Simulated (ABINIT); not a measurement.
# AgBr (Fm-3m): G0W0 with and without spin-orbit coupling

Is the spin-orbit change of the gap of AgBr (Fm-3m) the same in DFT and in GW?

Calculated with ABINIT 10.8.3; PBE and many-body steps on it, plane waves.

The database entry behind the starting cell differs from later determinations by our own check (about 0.6 % short of the room-temperature cell), so it need not match the best structure at ambient conditions.

**1. The starting structure**

It takes space group Fm-3m (No. 225, cubic). Conventional cell: a = 5.740 Å, b = 5.740 Å, c = 5.740 Å, α = 90.00°, β = 90.00°, γ = 90.00°. Nearest to Ag lie 6 Br at 2.87 Å. Nearest to Br lie 6 Ag at 2.87 Å. Farther neighbours and most contacts between anions are not listed.

The cell and positions come from the Crystallography Open Database and are kept as given unless a step says otherwise.

**2. Empty states on the mesh, 4×4×4 mesh, 59 bands**

This step: ABINIT 10.8.3; DFT, PBE, plane waves, norm-conserving pseudopotentials.

The sums over transitions need many empty states on a uniform mesh; this step solves for them.

run.abi

```
acell 3*1.0 Angstrom
rprim 
  -0.000000000000 2.870150000000 2.870150000000
  2.870150000000 0.000000000000 2.870150000000
  2.870150000000 2.870150000000 0.000000000000
ntypat 2
znucl 47 35
natom 2
typat 1 2
xred 
  0.000000000000 0.000000000000 0.000000000000
  0.500000000000 0.500000000000 0.500000000000
pp_dirpath "pseudos"
pseudos "Ag.upf, Br.upf"
ecut 37
ngkpt 4 4 4
nshiftk 1
shiftk 0 0 0
kptopt 1
chksymbreak 0
iscf -2
irdden 1
istwfk *1
nband 59
nbdbuf 4
tolwfr 1e-09
nstep 60
prtvol 0
indata_prefix "in"
outdata_prefix "out"
tmpdata_prefix "tmp"
```

Command:

```
> OMP_NUM_THREADS=1 mpirun -n 8 abinit run.abi > log
```

Numbers of over 12 decimals in the logs are rounded to 6 here.

The program printed:

```text
.Version 10.8.3 of ABINIT. v10.8.2 released Aug 2026.

 Symmetries : space group Fm -3 m (#225); Bravais cF (face-center cubic)
[... echo of the input left out ...]
== DATASET  1 ==================================================================
-   mpi_nproc: 8, omp_nthreads: 1 (-1 if OMP is not activated)

--- !DatasetInfo
iteration_state: {dtset: 1, }
dimensions: {natom: 2, nkpt: 8, mband: 59, nsppol: 1, nspinor: 1, nspden: 1, mpw: 3479, }
cutoff_energies: {ecut:  37.0, pawecutdg:  -1.0, }
[...]
1.62850    1.62850    1.68420    1.69937    1.69937    1.71921    1.71921    1.71921
   1.73189    1.75382    1.75382    1.75382    1.76555    1.76555    1.76555    1.87859
   1.87859    1.87895    1.91083
 prteigrs : prtvol=0 or 1, do not print more k-points.

== END DATASET(S) ==============================================================
================================================================================

 -outvars: echo values of variables after computation  --------
            nband          59
             nkpt           8
          spgroup         225
 [... the other variables as echoed above ...]

 Calculation completed.
```

Elapsed: 7.5 s, on 8 MPI ranks of Arm Neoverse V2, shared host; peak memory 0.52 GiB; 59 s of CPU time.

Numbers from this step:

```
gap                                                           : 0.6721 eV
k of the valence top                                          : 0.5, 0, 0
k of the conduction bottom                                    : 0, 0, 0
least direct gap                                              : 2.604 eV
k points computed                                             : 8
lowest point of the top converged band, above the valence top : 43.14 eV
```

On this mesh the gap is 0.672 eV.

The density comes from a self-consistent run that is not shown.

**3. Screening, 4×4×4 mesh, 55 bands, screening to 119.7 eV**

The RPA dielectric matrix is built and inverted for each q.

This step: RPA screening on PBE, plane waves, norm-conserving pseudopotentials.

Edit run.abi of step 2 so:

```diff
@@ -20,10 +20,11 @@
 chksymbreak 0
-iscf -2
-irdden 1
 istwfk *1
-nband 59
-nbdbuf 4
-tolwfr 1e-09
-nstep 60
-prtvol 0
+occopt 1
+irdwfk 1
+optdriver 3
+nband 55
+ecuteps 4.4
+inclvkb 0
+awtr 1
+symchi 1
 indata_prefix "in"
```

The program printed:

```text
.Version 10.8.3 of ABINIT. v10.8.2 released Aug 2026.

 Symmetries : space group Fm -3 m (#225); Bravais cF (face-center cubic)
[... echo of the input left out ...]
== DATASET  1 ==================================================================
-   mpi_nproc: 8, omp_nthreads: 1 (-1 if OMP is not activated)

--- !DatasetInfo
iteration_state: {dtset: 1, }
dimensions: {natom: 2, nkpt: 8, mband: 55, nsppol: 1, nspinor: 1, nspden: 1, mpw: 3479, }
cutoff_energies: {ecut:  37.0, pawecutdg:  -1.0, }
electrons: {nelect:   2.60000000E+01, charge:   0.00000000E+00, occopt:   1.00000000E+00, tsmear:   1.00000000E-02, }

 SCREENING: Calculation of the susceptibility and dielectric matrices

 Based on a program developped by R.W. Godby, V. Olevano, G. Onida, and L. Reining.
 Incorporated in ABINIT by V. Olevano, G.-M. Rignanese, and M. Torrent.
.Using double precision arithmetic ; gwpc =  8

[... cell and pseudopotentials left out ...]
--------------------------------------------------------------------------------

 ==== K-mesh for the wavefunctions ====
 Number of points in the irreducible wedge :     8
[... list of points left out ...]
 Together with 48 symmetry operations and time-reversal symmetry
 yields    64 points in the full Brillouin Zone.

 ==== Q-mesh for the screening function ====
 Number of points in the irreducible wedge :     8
[... list of points left out ...]
 Together with 48 symmetry operations and time-reversal symmetry
 yields    64 points in the full Brillouin Zone.

 setmesh: FFT mesh size selected  =    27x   27x   27
          total number of points  =        19683

 vcoul_init : cutoff-mode = AUXILIARY_FUNCTION
 q-points for optical limit:   1
     1)      0.000010    0.000020    0.000030

- screening: taking advantage of time-reversal symmetry
- Maximum band index for partially occupied states nbvw = 13
- Remaining bands to be divided among processors   nbcw = 42
- Number of bands treated by each node ~5

 Number of electrons calculated from density =   26.0000; Expected =   26.0000
 average of density, n =  0.081477
 r_s =    1.4310
 omega_plasma =   27.5342 [eV]

 calculating chi0 at frequencies [eV] :
  1    0.000000E+00    0.000000E+00
  2    0.000000E+00    2.753418E+01

--------------------------------------------------------------------------------
  q-point number  1        q = ( 0.000000, 0.000000, 0.000000) [r.l.u.]
--------------------------------------------------------------------------------
[... chi0 elements left out ...]
 For q-point:  0.000010 0.000020 0.000030
  dielectric constant =   6.7973
  dielectric constant without local fields =   7.3126

  Average fulfillment of the sum rule on Im[epsilon] for q-point    1 :     44.67  [%]
[... wings left out ...]
  q-point number  2        q = ( 0.250000, 0.000000, 0.000000) [r.l.u.]
--------------------------------------------------------------------------------
[... chi0 elements left out ...]
  Average fulfillment of the sum rule on Im[epsilon] for q-point    2 :     61.79  [%]

 [... 6 further q-points ...]
```

Elapsed: 5.5 s, on 8 MPI ranks; peak memory 1 GiB; 43 s of CPU time.

Numbers from this step:

```yaml
eps_infinity_with_local_fields_on_this_mesh_along_the_program_s_q_direction: 6.797
the_same_without_local_fields: 7.313
plasma_frequency: 27.53 eV
plane_waves_in_the_screening_matrix: 137
```

Local fields lower ε∞ by 7 %. On a Γ-centred mesh this coarse the value itself is usually too large, while a short band sum pulls it down.

**4. Scalar-relativistic**

The self-energy is evaluated for the states that the input lists, and the levels follow from it, in one-shot runs by the linearised quasiparticle equation.

This step: G0W0 on PBE, plane waves, norm-conserving pseudopotentials.

Edit run.abi of step 3 so:

```diff
@@ -23,8 +23,17 @@
 irdwfk 1
-optdriver 3
+optdriver 4
 nband 55
+gwcalctyp 0
+ecutsigx 37
+symsigma 1
+nkptgw 2
+kptgw 
+  0.5000000000 0.0000000000 0.0000000000
+  0.0000000000 0.0000000000 0.0000000000
+bdgw 
+  12 15
+  11 17
 ecuteps 4.4
-inclvkb 0
-awtr 1
-symchi 1
+irdscr 1
+ppmodel 1
 indata_prefix "in"
```

The program printed:

```text
.Version 10.8.3 of ABINIT. v10.8.2 released Aug 2026.

 Symmetries : space group Fm -3 m (#225); Bravais cF (face-center cubic)
[... echo of the input left out ...]
== DATASET  1 ==================================================================
-   mpi_nproc: 8, omp_nthreads: 1 (-1 if OMP is not activated)

--- !DatasetInfo
iteration_state: {dtset: 1, }
dimensions: {natom: 2, nkpt: 8, mband: 55, nsppol: 1, nspinor: 1, nspden: 1, mpw: 3479, }
cutoff_energies: {ecut:  37.0, pawecutdg:  -1.0, }
electrons: {nelect:   2.60000000E+01, charge:   0.00000000E+00, occopt:   1.00000000E+00, tsmear:   1.00000000E-02, }

 SIGMA: Calculation of the GW corrections

 Based on a program developped by R.W. Godby, V. Olevano, G. Onida, and L. Reining.
 Incorporated in ABINIT by V. Olevano, G.-M. Rignanese, and M. Torrent.
.Using double precision arithmetic ; gwpc =  8

[... cell and pseudopotentials left out ...]
--------------------------------------------------------------------------------

 ==== K-mesh for the wavefunctions ====
 Number of points in the irreducible wedge :     8
[... list of points left out ...]
 Together with 48 symmetry operations and time-reversal symmetry
 yields    64 points in the full Brillouin Zone.

 ==== Q-mesh for screening function ====
 Number of points in the irreducible wedge :     8
[... list of points left out ...]
 Together with 48 symmetry operations and time-reversal symmetry
 yields    64 points in the full Brillouin Zone.

 vcoul_init : cutoff-mode = AUXILIARY_FUNCTION
 q-points for optical limit:   1
     1)      0.000010    0.000020    0.000030
 setmesh: FFT mesh size selected  =    45x   45x   45
          total number of points  =        91125

 Number of electrons calculated from density =   26.0000; Expected =   26.0000
 average of density, n =  0.081477
 r_s =    1.4310
 omega_plasma =   27.5342 [eV]

 === KS Band Gaps ===
  >>>> For spin  1
   Minimum direct gap =   2.6040 [eV], located at k-point      :   0.0000  0.0000  0.0000
   Fundamental gap    =   0.6721 [eV], Top of valence bands at :   0.5000  0.0000  0.0000
                                       Bottom of conduction at :   0.0000  0.0000  0.0000
 SIGMA fundamental parameters:
 PLASMON POLE MODEL  1
 number of plane-waves for SigmaX                 3479
 number of plane-waves for SigmaC and W            137
 number of plane-waves for wavefunctions          3479
 number of bands                                    55
 number of independent spin polarizations            1
 number of spinorial components                      1
 number of k-points in IBZ                           8
 number of q-points in IBZ                           8
 number of symmetry operations                      48
 number of k-points in BZ                           64
 number of q-points in BZ                           64
 number of frequencies for dSigma/dE                 9
 frequency step for dSigma/dE [eV]                0.25
 number of omega for Sigma on real axis              0
 max omega for Sigma on real axis  [eV]           0.00
 zcut for avoiding poles [eV]                     0.10

 EPSILON^-1 parameters (SCR file):
 dimension of the eps^-1 matrix on file            137
 dimension of the eps^-1 matrix used               137
 number of plane-waves for wavefunctions          3479
 number of bands                                    55
 number of q-points in IBZ                           8
 number of frequencies                               2
 number of real frequencies                          1
 number of imag frequencies                          1

 matrix elements of self-energy operator (all in [eV])

 Perturbative Calculation

--- !SelfEnergy_ee
iteration_state: {dtset: 1, }
kpoint     : [   0.500,    0.000,    0.000, ]
spin       : 1
KS_gap     :    3.739
QP_gap     :    4.407
Delta_QP_KS:    0.668
data: !SigmaeeData |
     Band     E0 <VxcDFT>   SigX SigC(E0)      Z dSigC/dE  Sig(E)    E-E0       E
       12   4.902 -19.825 -24.070   3.814   0.800  -0.251 -20.170  -0.344   4.557
       13   4.902 -19.825 -24.070   3.814   0.800  -0.251 -20.170  -0.344   4.557
       14   8.640  -8.808  -4.761  -3.658   0.833  -0.201  -8.484   0.324   8.964
       15  11.496 -13.328  -7.291  -4.565   0.801  -0.249 -12.150   1.178  12.675

--- !SelfEnergy_ee
iteration_state: {dtset: 1, }
kpoint     : [   0.000,    0.000,    0.000, ]
spin       : 1
KS_gap     :    2.604
QP_gap     :    3.661
Delta_QP_KS:    1.057
data: !SigmaeeData |
     Band     E0 <VxcDFT>   SigX SigC(E0)      Z dSigC/dE  Sig(E)    E-E0       E
       11   2.970 -13.222 -16.694   2.831   0.799  -0.252 -13.734  -0.513   2.457
       12   2.970 -13.222 -16.694   2.831   0.799  -0.252 -13.734  -0.513   2.457
       13   2.970 -13.222 -16.694   2.831   0.799  -0.252 -13.734  -0.513   2.457
       14   5.574 -10.605  -6.493  -3.454   0.827  -0.209 -10.060   0.544   6.118
       15  14.829 -11.431  -6.553  -4.012   0.818  -0.222 -10.722   0.708  15.537
       16  14.829 -11.431  -6.553  -4.012   0.818  -0.222 -10.722   0.708  15.537
       17  14.829 -11.431  -6.553  -4.012   0.818  -0.222 -10.722   0.708  15.537

== END DATASET(S) ==============================================================
================================================================================

 -outvars: echo values of variables after computation  --------
           etotal      0.0000000000E+00
            nband          55
             nkpt           8
          spgroup         225
 [... the other variables as echoed above ...]

 Calculation completed.
```

Wall time 3.1 s (8 MPI ranks); peak memory 1.3 GiB.

Numbers from this step:

```yaml
g0w0_gap_on_the_points_computed: 1.561 eV
starting_gap_on_the_mesh: 0.6721 eV
k_of_the_valence_top: 0.5, 0, 0
k_of_the_conduction_bottom: 0, 0, 0
z_at_the_valence_top: 0.8
z_at_the_conduction_bottom: 0.827
least_direct_g0w0_gap_on_the_computed_points: 3.661 eV
```

The gap on the mesh goes from 0.67 eV to 1.56 eV, a correction of +0.89 eV.

**5. Empty states on the mesh, 4×4×4 mesh, 120 bands**

This step: DFT, PBE with spin-orbit coupling, plane waves, norm-conserving pseudopotentials.

Edit run.abi of step 4 so:

```diff
@@ -15,2 +15,3 @@
 ecut 37
+nspinor 2
 ngkpt 4 4 4
@@ -20,20 +21,10 @@
 chksymbreak 0
+iscf -2
+irdden 1
 istwfk *1
-occopt 1
-irdwfk 1
-optdriver 4
-nband 55
-gwcalctyp 0
-ecutsigx 37
-symsigma 1
-nkptgw 2
-kptgw 
-  0.5000000000 0.0000000000 0.0000000000
-  0.0000000000 0.0000000000 0.0000000000
-bdgw 
-  12 15
-  11 17
-ecuteps 4.4
-irdscr 1
-ppmodel 1
+nband 120
+nbdbuf 10
+tolwfr 1e-09
+nstep 60
+prtvol 0
 indata_prefix "in"
```

The program printed:

```text
.Version 10.8.3 of ABINIT. v10.8.2 released Aug 2026.

 Symmetries : space group Fm -3 m (#225); Bravais cF (face-center cubic)
[... echo of the input left out ...]
== DATASET  1 ==================================================================
-   mpi_nproc: 8, omp_nthreads: 1 (-1 if OMP is not activated)

--- !DatasetInfo
iteration_state: {dtset: 1, }
dimensions: {natom: 2, nkpt: 8, mband: 120, nsppol: 1, nspinor: 2, nspden: 1, mpw: 3479, }
cutoff_energies: {ecut:  37.0, pawecutdg:  -1.0, }
[...]
1.75381    1.75381    1.77228    1.77228    1.77228    1.77228    1.87861    1.87861
   1.87861    1.87861    1.87863    1.87863    1.91086    1.91086    1.91086    1.91088
 prteigrs : prtvol=0 or 1, do not print more k-points.

== END DATASET(S) ==============================================================
================================================================================

 -outvars: echo values of variables after computation  --------
            nband         120
             nkpt           8
          spgroup         225
 [... the other variables as echoed above ...]

 Calculation completed.
```

The job ended after 33 s (8 MPI ranks; peak memory 0.69 GiB).

This step gave:

```yaml
gap: 0.5878 eV
k_of_the_valence_top: 0.5, 0, 0
k_of_the_conduction_bottom: 0, 0, 0
least_direct_gap: 2.426 eV
k_points_computed: 8
lowest_point_of_the_top_converged_band_above_the_valence_top: 43.23 eV
```

On this mesh the gap is 0.588 eV.

The density comes from a self-consistent run that is not shown, made with spin-orbit coupling and fully relativistic files.

**6. Screening, 4×4×4 mesh, 110 bands, screening to 119.7 eV**

This step: RPA screening on PBE with spin-orbit coupling, plane waves, norm-conserving pseudopotentials.

Edit run.abi of step 5 so:

```diff
@@ -21,10 +21,11 @@
 chksymbreak 0
-iscf -2
-irdden 1
 istwfk *1
-nband 120
-nbdbuf 10
-tolwfr 1e-09
-nstep 60
-prtvol 0
+occopt 1
+irdwfk 1
+optdriver 3
+nband 110
+ecuteps 4.4
+inclvkb 0
+awtr 1
+symchi 1
 indata_prefix "in"
```

The program printed:

```text
.Version 10.8.3 of ABINIT. v10.8.2 released Aug 2026.

 Symmetries : space group Fm -3 m (#225); Bravais cF (face-center cubic)
[... echo of the input left out ...]
== DATASET  1 ==================================================================
-   mpi_nproc: 8, omp_nthreads: 1 (-1 if OMP is not activated)

--- !DatasetInfo
iteration_state: {dtset: 1, }
dimensions: {natom: 2, nkpt: 8, mband: 110, nsppol: 1, nspinor: 2, nspden: 1, mpw: 3479, }
cutoff_energies: {ecut:  37.0, pawecutdg:  -1.0, }
electrons: {nelect:   2.60000000E+01, charge:   0.00000000E+00, occopt:   1.00000000E+00, tsmear:   1.00000000E-02, }

 SCREENING: Calculation of the susceptibility and dielectric matrices

 Based on a program developped by R.W. Godby, V. Olevano, G. Onida, and L. Reining.
 Incorporated in ABINIT by V. Olevano, G.-M. Rignanese, and M. Torrent.
.Using double precision arithmetic ; gwpc =  8

[... cell and pseudopotentials left out ...]
--------------------------------------------------------------------------------

 ==== K-mesh for the wavefunctions ====
 Number of points in the irreducible wedge :     8
[... list of points left out ...]
 Together with 48 symmetry operations and time-reversal symmetry
 yields    64 points in the full Brillouin Zone.

 ==== Q-mesh for the screening function ====
 Number of points in the irreducible wedge :     8
[... list of points left out ...]
 Together with 48 symmetry operations and time-reversal symmetry
 yields    64 points in the full Brillouin Zone.

 setmesh: FFT mesh size selected  =    27x   27x   27
          total number of points  =        19683

 vcoul_init : cutoff-mode = AUXILIARY_FUNCTION
 q-points for optical limit:   1
     1)      0.000010    0.000020    0.000030

- screening: taking advantage of time-reversal symmetry
- Maximum band index for partially occupied states nbvw = 26
- Remaining bands to be divided among processors   nbcw = 84
- Number of bands treated by each node ~10

 Number of electrons calculated from density =   26.0000; Expected =   26.0000
 average of density, n =  0.081477
 r_s =    1.4310
 omega_plasma =   27.5342 [eV]

 calculating chi0 at frequencies [eV] :
  1    0.000000E+00    0.000000E+00
  2    0.000000E+00    2.753418E+01

--------------------------------------------------------------------------------
  q-point number  1        q = ( 0.000000, 0.000000, 0.000000) [r.l.u.]
--------------------------------------------------------------------------------
[... chi0 elements left out ...]
 For q-point:  0.000010 0.000020 0.000030
  dielectric constant =   6.8563
  dielectric constant without local fields =   7.3719

  Average fulfillment of the sum rule on Im[epsilon] for q-point    1 :     44.70  [%]
[... wings left out ...]
  q-point number  2        q = ( 0.250000, 0.000000, 0.000000) [r.l.u.]
--------------------------------------------------------------------------------
[... chi0 elements left out ...]
  Average fulfillment of the sum rule on Im[epsilon] for q-point    2 :     62.02  [%]

 [... 6 further q-points ...]
```

It took 40 s on 8 MPI ranks; peak memory 2.2 GiB.

Numbers from this step:

```
ε∞ with local fields, on this mesh, along the program's q direction : 6.856
the same without local fields                                       : 7.372
plasma frequency                                                    : 27.53 eV
plane waves in the screening matrix                                 : 137
```

(Continued in part 2 of 2.)

[Paths, hosts, dates, memory and timing lines, banners, echoed tables and standing remarks are left out of the program output.]

[Logs are printed without paths, hosts, clocks, repeated set-up lines and the standing remarks that a program may print on its own settings, such as how far it seeks lower states.]

[Runs of the session that timed out or met a known fault of the program may be left out.]

[Hosts, paths, dates, database ids (printed as entryN), source tags and the programs' standing remarks are cut or masked in the printed files.]

[G0W0 gaps are taken among the corrected bands and points alone; a level outside them can change the order at an edge.]

[Where the unnamed code stands beside ABINIT at settings called matched, ABINIT's density can come from a denser mesh and the files from another edition; pairs whose starting gaps differed by over 0.03 eV were left out, so agreement reads better than it is.]
